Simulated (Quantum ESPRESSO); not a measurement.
**Optical response of TlCl**

Wanted: where TlCl starts to absorb, how strongly, and its refractive index. The cell comes from an older database entry, whose edges can differ from later determinations, mostly by under a per cent.

Method: DFT, PBE, plane waves with norm-conserving potentials (PseudoDojo), scalar-relativistic, independent-particle optical response without local fields and without the non-local commutator, in Quantum ESPRESSO 7.5.

The database entry behind the starting cell differs from later determinations by our own check (0.1 to 0.3 % short, probably kX units), so it need not match the best structure at ambient conditions.

**1. The starting structure**

Symmetry: Pm-3m, No. 221, cubic system. Conventional cell: a = 3.834 Å, b = 3.834 Å, c = 3.834 Å, α = 90.00°, β = 90.00°, γ = 90.00°. Tl has 8 Cl at 3.32 Å nearest. Nearest to Cl lie 8 Tl at 3.32 Å. Farther neighbours and most contacts between anions are not listed.

**2. Ground state**

First the ground state: is it a metal or has it a gap?

This step: DFT, PBE, plane waves with norm-conserving potentials (PseudoDojo), scalar-relativistic, ground state (Quantum ESPRESSO 7.5).

Contents of scf.in:

```
&control
  calculation = 'scf'
  prefix = 'x'
  outdir = './tmp'
  pseudo_dir = './'
  verbosity = 'high'
/
&system
  ibrav = 0
  nat = 2
  ntyp = 2
  ecutwfc = 70
  occupations = 'smearing'
  smearing = 'fd'
  degauss = 0.003675
  nbnd = 14
/
&electrons
  conv_thr = 1e-09
  electron_maxstep = 100
/
ATOMIC_SPECIES
  Tl 1.0 Tl.upf
  Cl 1.0 Cl.upf
CELL_PARAMETERS angstrom
  3.834000000000 0.000000000000 0.000000000000
  0.000000000000 3.834000000000 0.000000000000
  0.000000000000 0.000000000000 3.834000000000
ATOMIC_POSITIONS crystal
  Tl 0.000000000000 0.000000000000 0.000000000000
  Cl 0.500000000000 0.500000000000 0.500000000000
K_POINTS automatic
  6 6 6 0 0 0
```

Started as:

```sh
$ mpirun -n 4 pw.x -nk 4 -in scf.in
```

What it wrote:

```text
for quantum simulation of materials; please cite

     using ibrav=0 with symmetry is DISCOURAGED, use correct ibrav instead

     G-vector sticks info
     --------------------
     sticks:   dense  smooth     PW     G-vecs:    dense   smooth      PW
     Sum        1177    1177    349                30095    30095    4945

     Using Slab Decomposition

     bravais-lattice index     =            0
     lattice parameter (alat)  =       7.2452  a.u.
     unit-cell volume          =     380.3233 (a.u.)^3
     number of atoms/cell      =            2
     number of atomic types    =            2
     number of electrons       =        20.00
     number of Kohn-Sham states=           14
     kinetic-energy cutoff     =      70.0000  Ry
     charge density cutoff     =     280.0000  Ry
     scf convergence threshold =      1.0E-09
     mixing beta               =       0.7000
     number of iterations used =            8  plain     mixing
     Exchange-correlation= PBE
                           (   1   4   3   4   0   0   0)

     celldm(1)=   7.245210  celldm(2)=   0.000000  celldm(3)=   0.000000
     celldm(4)=   0.000000  celldm(5)=   0.000000  celldm(6)=   0.000000

     crystal axes: (cart. coord. in units of alat)
               a(1) = (   1.000000   0.000000   0.000000 )
               a(2) = (   0.000000   1.000000   0.000000 )
               a(3) = (   0.000000   0.000000   1.000000 )

     reciprocal axes: (cart. coord. in units 2 pi/alat)
               b(1) = (  1.000000  0.000000  0.000000 )
               b(2) = (  0.000000  1.000000  0.000000 )
               b(3) = (  0.000000  0.000000  1.000000 )

     ./Tl.upf
     Pseudo is Norm-conserving + core correction, Zval = 13.0
     Generated using ONCVPSP code by D. R. Hamann
     Using radial grid of 2032 points,  6 beta functions with:
                l(1) =   0
                l(2) =   0
                l(3) =   1
                l(4) =   1
                l(5) =   2
                l(6) =   2

     ./Cl.upf
     Pseudo is Norm-conserving + core correction, Zval =  7.0
     Generated using ONCVPSP code by D. R. Hamann
     Using radial grid of 1028 points,  6 beta functions with:
                l(1) =   0
                l(2) =   0
                l(3) =   1
                l(4) =   1
                l(5) =   2
                l(6) =   2

     atomic species   valence    mass     pseudopotential
     Tl               13.00     1.00000     Tl( 1.00)
     Cl                7.00     1.00000     Cl( 1.00)

     48 Sym. Ops., with inversion, found

                                    s                        frac. trans.

     [... symmetry matrices left out ...]
   Cartesian axes

     site n.     atom                  positions (alat units)
         1        Tl     tau(   1) = (   0.0000000   0.0000000   0.0000000  )
         2        Cl     tau(   2) = (   0.5000000   0.5000000   0.5000000  )

   Crystallographic axes

     site n.     atom                  positions (cryst. coord.)
         1        Tl     tau(   1) = (  0.0000000  0.0000000  0.0000000  )
         2        Cl     tau(   2) = (  0.5000000  0.5000000  0.5000000  )

     number of k points=    20  Fermi-Dirac smearing, width (Ry)=  0.0037
                       cart. coord. in units 2pi/alat
        k(    1) = (   0.0000000   0.0000000   0.0000000), wk =   0.0092593
        k(    2) = (   0.0000000   0.0000000   0.1666667), wk =   0.0555556
        k(    3) = (   0.0000000   0.0000000   0.3333333), wk =   0.0555556
        k(    4) = (   0.0000000   0.0000000  -0.5000000), wk =   0.0277778
        k(    5) = (   0.0000000   0.1666667   0.1666667), wk =   0.1111111
        k(    6) = (   0.0000000   0.1666667   0.3333333), wk =   0.2222222
        k(    7) = (   0.0000000   0.1666667  -0.5000000), wk =   0.1111111
        k(    8) = (   0.0000000   0.3333333   0.3333333), wk =   0.1111111
        k(    9) = (   0.0000000   0.3333333  -0.5000000), wk =   0.1111111
        k(   10) = (   0.0000000  -0.5000000  -0.5000000), wk =   0.0277778
        k(   11) = (   0.1666667   0.1666667   0.1666667), wk =   0.0740741
        k(   12) = (   0.1666667   0.1666667   0.3333333), wk =   0.2222222
        k(   13) = (   0.1666667   0.1666667  -0.5000000), wk =   0.1111111
        k(   14) = (   0.1666667   0.3333333   0.3333333), wk =   0.2222222
        k(   15) = (   0.1666667   0.3333333  -0.5000000), wk =   0.2222222
        k(   16) = (   0.1666667  -0.5000000  -0.5000000), wk =   0.0555556
[...]
cryst. coord.
[...]
k(   13) = (   0.1666667   0.1666667  -0.5000000), wk =   0.1111111
        k(   14) = (   0.1666667   0.3333333   0.3333333), wk =   0.2222222
        k(   15) = (   0.1666667   0.3333333  -0.5000000), wk =   0.2222222
        k(   16) = (   0.1666667  -0.5000000  -0.5000000), wk =   0.0555556
        k(   17) = (   0.3333333   0.3333333   0.3333333), wk =   0.0740741
        k(   18) = (   0.3333333   0.3333333  -0.5000000), wk =   0.1111111
        k(   19) = (   0.3333333  -0.5000000  -0.5000000), wk =   0.0555556
        k(   20) = (  -0.5000000  -0.5000000  -0.5000000), wk =   0.0092593

     Dense  grid:    30095 G-vectors     FFT dimensions: (  40,  40,  40)

     Initial potential from superposition of free atoms

     starting charge      19.9950, renormalised to      20.0000
     Starting wfcs are   13 randomized atomic wfcs +    1 random wfcs

     Self-consistent Calculation

     iteration #  1     ecut=    70.00 Ry     beta= 0.70
     Davidson diagonalization with overlap

            52 MiB given to the printing process from OS
            24 MiB allocation reported by mallinfo(arena+hblkhd)
------------------
     ethr =  1.00E-02,  avg # of iterations =  4.8

     Threshold (ethr) on eigenvalues was too large:
     Diagonalizing with lowered threshold

     Davidson diagonalization with overlap

            57 MiB given to the printing process from OS
            26 MiB allocation reported by mallinfo(arena+hblkhd)
------------------
     ethr =  4.36E-04,  avg # of iterations =  1.7

     total energy              =    -154.51995749 Ry
     estimated scf accuracy    <       0.08608213 Ry

     iteration #  2     ecut=    70.00 Ry     beta= 0.70
     Davidson diagonalization with overlap

            63 MiB given to the printing process from OS
            34 MiB allocation reported by mallinfo(arena+hblkhd)
------------------
     ethr =  4.30E-04,  avg # of iterations =  2.0

     total energy              =    -154.54401304 Ry
     estimated scf accuracy    <       0.05016326 Ry

     iteration #  3     ecut=    70.00 Ry     beta= 0.70
     Davidson diagonalization with overlap

            64 MiB given to the printing process from OS
            34 MiB allocation reported by mallinfo(arena+hblkhd)
------------------
     ethr =  2.51E-04,  avg # of iterations =  2.3

     total energy              =    -154.55491617 Ry
     estimated scf accuracy    <       0.00041826 Ry

     iteration #  4     ecut=    70.00 Ry     beta= 0.70
     Davidson diagonalization with overlap

            65 MiB given to the printing process from OS
            35 MiB allocation reported by mallinfo(arena+hblkhd)
------------------
     ethr =  2.09E-06,  avg # of iterations =  5.9

     total energy              =    -154.55501720 Ry
     estimated scf accuracy    <       0.00002895 Ry

     iteration #  5     ecut=    70.00 Ry     beta= 0.70
     Davidson diagonalization with overlap

            65 MiB given to the printing process from OS
            36 MiB allocation reported by mallinfo(arena+hblkhd)
------------------
     ethr =  1.45E-07,  avg # of iterations =  2.1

     total energy              =    -154.55501857 Ry
     estimated scf accuracy    <       0.00000371 Ry

     iteration #  6     ecut=    70.00 Ry     beta= 0.70
     Davidson diagonalization with overlap

            66 MiB given to the printing process from OS
            37 MiB allocation reported by mallinfo(arena+hblkhd)
------------------
     ethr =  1.85E-08,  avg # of iterations =  2.0

     total energy              =    -154.55501934 Ry
     estimated scf accuracy    <       0.00000156 Ry

     iteration #  7     ecut=    70.00 Ry     beta= 0.70
     Davidson diagonalization with overlap

            68 MiB given to the printing process from OS
            38 MiB allocation reported by mallinfo(arena+hblkhd)
------------------
     ethr =  7.80E-09,  avg # of iterations =  2.0

     total energy              =    -154.55501960 Ry
     estimated scf accuracy    <          3.0E-09 Ry

     iteration #  8     ecut=    70.00 Ry     beta= 0.70
     Davidson diagonalization with overlap

            68 MiB given to the printing process from OS
            39 MiB allocation reported by mallinfo(arena+hblkhd)
------------------
     ethr =  1.52E-11,  avg # of iterations =  4.7

     End of self-consistent calculation

          k = 0.0000 0.0000 0.0000 (  3791 PWs)   bands (ev):

    -8.3737  -4.5258  -4.5258  -4.2803  -4.2803  -4.2803   0.8455   3.8819
     3.8819   3.8819  13.2078  13.2231  13.2231  13.2231

     occupation numbers
     1.0000   1.0000   1.0000   1.0000   1.0000   1.0000   1.0000   1.0000
     1.0000   1.0000   0.0000   0.0000   0.0000   0.0000

          k = 0.0000 0.0000 0.1667 (  3799 PWs)   bands (ev):

    -8.3139  -4.5222  -4.4818  -4.3008  -4.3008  -4.2784   0.6064   3.9835
     3.9835   4.1077  11.0473  12.9042  12.9042  13.3776

     occupation numbers
     1.0000   1.0000   1.0000   1.0000   1.0000   1.0000   1.0000   1.0000
     1.0000   1.0000   0.0000   0.0000   0.0000   0.0000

          k = 0.0000 0.0000 0.3333 (  3755 PWs)   bands (ev):

    -8.1885  -4.5149  -4.3977  -4.3412  -4.3412  -4.2747   0.1650   4.1983
     4.1983   4.7647   8.7423  12.2743  12.2743  13.8273

     occupation numbers
     1.0000   1.0000   1.0000   1.0000   1.0000   1.0000   1.0000   1.0000
     1.0000   1.0000   0.0000   0.0000   0.0000   0.0000

          k = 0.0000 0.0000-0.5000 (  3764 PWs)   bands (ev):

    -8.1224  -4.5113  -4.3611  -4.3611  -4.3584  -4.2728  -0.0403   4.3126
     4.3126   5.4045   7.4877  11.9654  11.9654  14.1680

     occupation numbers
     1.0000   1.0000   1.0000   1.0000   1.0000   1.0000   1.0000   1.0000
     1.0000   1.0000   0.0000   0.0000   0.0000   0.0000

     [... further k points left out ...]

     the Fermi energy is     6.4469 ev

!    total energy              =    -154.55501961 Ry
     estimated scf accuracy    <          5.9E-10 Ry
     smearing contrib. (-TS)   =      -0.00000000 Ry
     internal energy E=F+TS    =    -154.55501961 Ry

     The total energy is F=E-TS. E is the sum of the following terms:
     one-electron contribution =     -29.44047864 Ry
     hartree contribution      =      27.73553184 Ry
     xc contribution           =     -47.33440093 Ry
     ewald contribution        =    -105.51567189 Ry

     convergence has been achieved in   8 iterations

     XML data file, charge density, pseudopotentials, collected wavefunctions

                                        0.00s GPU  (     182 calls)

=------------------------------------------------------------------------------=
   JOB DONE.
=------------------------------------------------------------------------------=
```

Elapsed: 3.5 s, on 4 MPI ranks of Arm Neoverse V2, shared host; peak memory 0.07 GiB; 14 s of CPU time.

Numbers from this step:

| Quantity | Value |
| --- | --- |
| total energy | -154.6 Ry |
| gap on the k-mesh | 2.083 eV |
| direct gap on the mesh | 2.083 eV |

There is a gap, 2.08 eV on this mesh (points off the mesh can give less), so no carriers' term is needed.

(Continued in part 2 of 3.)

[Machine, clock, banner and «Message from routine» lines are left out of the logs.]

[Logs are printed without paths, hosts, clocks, repeated set-up lines and the standing remarks that a program may print on its own settings, such as how far it seeks lower states.]

[Hosts, paths, dates, database ids (printed as entryN), source tags and the programs' standing remarks are cut or masked in the printed files.]
